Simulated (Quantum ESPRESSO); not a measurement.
# O K ELNES/XANES of TiZnO3 (R3c) from DFT, part 5 of 5

What does one-electron theory with a core hole give for the O K edge of TiZnO3 (R3c)?

Quantum ESPRESSO 7.5; X-ray absorption near-edge structure, plane-wave PAW LDA, one-electron final states by a Lanczos continued fraction.

So far. Step 8 (Spectrum with FCH, O atom 5): The hole costs E(hole) − E(ground) = 523.51 eV, and the lowest empty level of the hole cell lies at 10.61 eV, which puts the zero at 534.12 eV. One term is added: -8.83 eV, since the hole is spin-paired here and a spin-polarised one costs that much less in the free atom (computed apart). The photon energy is then 525.29 eV.

## Step 15: Spectrum with HCH, O atom 5 (continued)

```
E (eV)  first run  this run
  -2.0       0.08      0.08
  -1.0       0.18      0.18
   0.0       0.98      0.94
   1.0       0.92      1.02
   2.0       0.95      0.82
   3.0       1.49      1.51
   4.0       1.64      1.80
   5.0       0.76      0.75
   6.0       0.68      0.71
   7.0       1.17      1.08
   8.0       1.09      1.02
   9.0       1.42      1.51
  10.0       0.91      0.80
  11.0       1.22      1.13
  12.0       1.63      1.57
  13.0       1.25      1.32
  14.0       0.87      0.90
  15.0       0.65      0.69
  16.0       0.68      0.71
  17.0       0.70      0.69
  18.0       0.57      0.57
  19.0       0.40      0.37
  20.0       0.36      0.34
  21.0       0.44      0.41
  22.0       0.64      0.57
  23.0       0.63      0.57
  24.0       0.72      0.64
  25.0       0.71      0.63
  26.0       0.79      0.69
  27.0       0.88      0.77
  28.0       0.75      0.65
  29.0       0.69      0.62
  30.0       0.77      0.68
  31.0       0.84      0.74
  32.0       0.90      0.78
```

The scaled spectrum changes by 7 % r.m.s. The highest intensity below 16 eV goes from 3.7 eV (1.77) to 3.7 eV (1.88).

## Step 16: Cell with FCH, O atom 5

This attempt departs from the first core-hole run: limit of SCF steps to 4.

File scf.in:

```
&control
   calculation='scf', prefix='x', pseudo_dir='../pp', outdir='tmp', tprnfor=.true.
/
&system
   ibrav=0, nat=10, ntyp=4, nbnd=46
   ecutwfc=52, ecutrho=560
   occupations='fixed'
   tot_charge=1
/
&electrons
   conv_thr=1.0e-07, electron_maxstep=4
   mixing_beta=0.5
/
ATOMIC_SPECIES
Zn 1.0 Zn.lda-dn-kjpaw.UPF
Ti 1.0 Ti.lda-spn-kjpaw.UPF
O0 1.0 O.lda-n-kjpaw-1sch.UPF
O 1.0 O.lda-n-kjpaw.UPF
CELL_PARAMETERS angstrom
  -2.57095593 4.45302630 0.00000000
  2.57095593 4.45302630 0.00000000
  -2.57095593 -1.48434210 -4.65056689
ATOMIC_POSITIONS crystal
Zn   0.72030300 0.55939400 0.83909100
Zn   0.22030300 0.55939400 0.33909100
Ti   0.99898600 0.00202800 0.00304200
Ti   0.49898600 0.00202800 0.50304200
O0   0.89392800 0.46837600 0.18975800
O    0.27861800 0.82745400 0.18975800
O    0.63769600 0.08368600 0.18975800
O    0.77861800 0.08368600 0.68975800
O    0.39392800 0.82745400 0.68975800
O    0.13769600 0.46837600 0.68975800
K_POINTS automatic
5 5 5 0 0 0
```

Launch:

```bash
OMP_NUM_THREADS=1 mpirun --oversubscribe --bind-to none -np 4 pw.x -nk 4 -in scf.in > scf.out
```

The program printed:

```text
     [... banner and references ...]
[banner, memory and clock lines left out]
G-vector sticks info

     bravais-lattice index     =            0
     lattice parameter (alat)  =       9.7168  a.u.
     unit-cell volume          =     718.5920 (a.u.)^3
     number of atoms/cell      =           10
     number of atomic types    =            4
     number of electrons       =        84.00
     number of Kohn-Sham states=           46
     kinetic-energy cutoff     =      52.0000  Ry
     charge density cutoff     =     560.0000  Ry
[...]
iteration #  3     ecut=    52.00 Ry     beta= 0.50
     Davidson diagonalization with overlap
     ethr =  4.15E-03,  avg # of iterations =  2.0

     total energy              =   -1093.22278582 Ry
     estimated scf accuracy    <       0.23119726 Ry

     iteration #  4     ecut=    52.00 Ry     beta= 0.50
     Davidson diagonalization with overlap
     ethr =  2.75E-04,  avg # of iterations =  4.8

     total energy              =   -1093.27238656 Ry
     estimated scf accuracy    <       0.19236429 Ry

     End of self-consistent calculation

     convergence NOT achieved after   4 iterations: stopping

     XML data file, charge density
```

Elapsed: 22 s, on 4 MPI ranks of AMD EPYC 9R45, shared host; peak memory 0.31 GiB.

The step limit was set too low: the run stopped before it met its threshold, however near it may have come, and gives no result to build on.

## Step 17: With and without the hole

Both curves are counted from their own zero, so only the shift of weight within the empty states shows.

```
E (eV)  no hole   FCH
  -2.0     0.08  0.08
  -1.0     0.17  0.18
   0.0     0.82  0.98
   1.0     1.21  0.92
   2.0     0.75  0.95
   3.0     1.43  1.49
   4.0     2.03  1.64
   5.0     0.74  0.76
   6.0     0.79  0.68
   7.0     0.97  1.17
   8.0     1.02  1.09
   9.0     1.60  1.42
  10.0     0.74  0.91
  11.0     1.11  1.22
  12.0     1.52  1.63
  13.0     1.35  1.25
  14.0     0.91  0.87
  15.0     0.71  0.65
  16.0     0.78  0.68
  17.0     0.70  0.70
  18.0     0.60  0.57
  19.0     0.36  0.40
  20.0     0.34  0.36
  21.0     0.42  0.44
  22.0     0.53  0.64
  23.0     0.54  0.63
  24.0     0.59  0.72
  25.0     0.58  0.71
  26.0     0.64  0.79
  27.0     0.68  0.88
  28.0     0.57  0.75
  29.0     0.58  0.69
  30.0     0.61  0.77
  31.0     0.66  0.84
  32.0     0.71  0.90
```

With each curve scaled to its own mean, the area from −2 to 6 eV with the hole is 7.3 against 7.6, and the centre of weight from −1 to 20 eV moves by -0.0 eV (first and strongest maxima below 20 eV: 0.7 eV (1.45), 3.9 eV (2.05), 9.0 eV (1.60) and 12.5 eV (1.61) without the hole, 0.3 eV (1.29), 3.7 eV (1.77), 8.7 eV (1.52) and 12.1 eV (1.64) with it), a small effect on these measures.

## Step 18: What came out

```
absorber and edge                               : O K, atom 5 of the ground-state input (counted from 1)
surroundings                                    : 1 Ti at 1.87 Å, 1 Zn at 2.03 Å, 1 Ti at 2.16 Å and 1 Zn at 2.28 Å (4-fold, site symmetry 1)
highest intensity below 16 eV                   : 3.7 eV above the zero, height 1.77
photon energy of the zero, with the added terms : 525.3 eV (raw 534.1 eV; LDA puts this hole about 4 eV below PBE, itself good to a few eV)
```

The O K edge of atom 5, with 1 Ti at 1.87 Å, 1 Zn at 2.03 Å, 1 Ti at 2.16 Å and 1 Zn at 2.28 Å (4-fold, site symmetry 1), has its highest intensity of the first 16 eV at 3.7 eV above the zero, near 529 eV in photon energy (LDA puts this hole about 4 eV below PBE, itself good to a few eV), 1.8 times the mean level of the first 20 eV (Lorentzian half width 0.4 eV). With each curve scaled to its own mean, the area from −2 to 6 eV with the hole is 7.3 against 7.6, and the centre of weight from −1 to 20 eV moves by -0.0 eV (first and strongest maxima below 20 eV: 0.7 eV (1.45), 3.9 eV (2.05), 9.0 eV (1.60) and 12.5 eV (1.61) without the hole, 0.3 eV (1.29), 3.7 eV (1.77), 8.7 eV (1.52) and 12.1 eV (1.64) with it), a small effect on these measures. Changing the core hole to XCH alters the shape by 28 % r.m.s., so the choice matters here. Changing the core hole from full to half alters the shape by 7 % r.m.s., so the result is insensitive to this choice. At the O K edge of atom 5 polarisation matters most near 12.5 eV, where the curves differ by 0.7 on this scale. The holes are only 5.1 Å apart, so the shape is probably not converged with cell size; no larger cell was run here. Lifetime broadening is put in by hand, and intensities beyond about 20 eV depend on it and on the partial waves; weight that the partial waves miss at high energy is lost. The structure is a computed Materials Project entry and may be a hypothetical form.

[Banner, clock and machine lines of the logs are left out without a mark of their own.]

[Logs are printed without paths, hosts, clocks, repeated set-up lines and the standing remarks that a program may print on its own settings, such as how far it seeks lower states.]

[Hosts, paths, dates, database ids (printed as entryN), source tags and the programs' standing remarks are cut or masked in the printed files.]

[Lists of maxima count a maximum above −3 eV only where it reaches 4 % of the highest in the window and stands out from its surroundings by 2 % of it (1.5 % where it reaches 55 %); shoulders and weaker maxima are passed over, and of the rest the first, up to two pre-edge ones and the few strongest are named.]
